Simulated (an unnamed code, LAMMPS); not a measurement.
## Amorphous 47In2O3-53ZnO (mol %) (65 atoms): a reference run and its variants

Density of this cell: 6.29 g/cm³. The cell holds 65 atoms: 18 In, 10 Zn and 37 O. Cell: a = 9.564 Å, b = 9.564 Å, c = 9.564 Å, α = 90.0°, β = 90.0°, γ = 90.0°. 65 atoms (18 Sc, 10 Zn, 37 O) placed at random at 4.13 g/cm³, melted at 5000 K for 10 ps at fixed volume with the Morse and Coulomb pair potential with partial charges (Pedone, Malavasi, Menziani, Cormack and Segre, J. Phys. Chem. B 110, 11780 (2006)). Quenched from 5000 K to 300 K at 1000 K/ps and fixed volume, held 10 ps at zero pressure, then minimised at fixed cell. Then Sc was replaced by In and the cell scaled by 1.027 (the potential has no terms for the new elements, so the cell is a start for a DFT relaxation).

Geometry: as built.

Reference run: Kohn-Sham DFT, PBE, PAW (set soft_2), plane waves (unnamed code), cutoff 420 eV, k-mesh 2×2×2, gaussian smearing of 0.025 eV.

* r.m.s. force component: 0.3063 eV/Å
* pressure: 0.8378 GPa
* spacing of highest filled and lowest empty level: 0.067 eV
* SCF cycles: 12
* time: 93 s on 4 threads of Intel Xeon Platinum 8259CL at 2.50GHz (Skylake/Cascade Lake), shared host

Variants, in no order:
A. Γ point alone
B. support functions medium
C. cutoff 250 eV
D. dispersion D3(BJ)

Q: Order the variants from the smallest to the largest r.m.s. change of the forces.

B, D, A, C.

```csv
variant,"Δ force, r.m.s. (meV/Å)",share of r.m.s. force (%)
B. support functions medium,1.56,0.51
D. dispersion D3(BJ),4.87,1.59
A. Γ point alone,24.3,7.93
C. cutoff 250 eV,109,35.5
```

[Logs are printed without paths, hosts, clocks, repeated set-up lines and the standing remarks that a program may print on its own settings, such as how far it seeks lower states.]

[Hosts, paths, dates, database ids (printed as entryN), source tags and the programs' standing remarks are cut or masked in the printed files.]
